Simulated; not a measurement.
Two G0W0 runs on MgF2 (Sellaite).

```xyz
6
Lattice="4.6250 0.0000 0.0000 0.0000 4.6250 0.0000 0.0000 0.0000 3.0520" Properties=species:S:1:pos:R:3 pbc="T T T"
Mg    0.0000    0.0000    0.0000
Mg    2.3125    2.3125    1.5260
F     1.4014    1.4014    0.0000
F     0.9111    3.7139    1.5260
F     3.2236    3.2236    0.0000
F     3.7139    0.9111    1.5260
```

The cell and positions come from the Crystallography Open Database and are kept as given unless a step says otherwise. PAW set soft_2, made with PBE.

The first (start PBE, 4×4×6 mesh, 194 empty bands, screening to 120 eV, plasmon pole; 1 × NVIDIA H100 80GB HBM3 (shared by 6 runs) with 3 threads of AMD EPYC 7R13 (Zen 3), shared host) gave, on its mesh: starting gap 7.13 eV, G0W0 gap 11.27 eV, RPA ε∞ (mean) 1.94, 23 s.

The second changes files from default PAW to hard PAW and frequency model from plasmon pole to contour deformation. What does it give?

It gave: starting gap 7.12 eV, G0W0 gap 11.23 eV, RPA ε∞ (mean) 1.94, 38 s. The G0W0 gap moves by −0.04 eV, −0.01 eV from the start and −0.03 eV from the correction. Σc changes by +0.01 eV at the valence top and −0.01 eV at the conduction bottom, and Σx − Vxc between them by −0.01 eV.

Limits: not at the basis limit.

[Paths, hosts, dates, memory and timing lines, banners, echoed tables and standing remarks are left out of the program output.]

[Logs are printed without paths, hosts, clocks, repeated set-up lines and the standing remarks that a program may print on its own settings, such as how far it seeks lower states.]

[Runs of the session that timed out or met a known fault of the program may be left out.]

[Cells called generated may have been cut or substituted from an entry of the Crystallography Open Database or the Materials Project.]

[Hosts, paths, dates, database ids (printed as entryN), source tags and the programs' standing remarks are cut or masked in the printed files.]
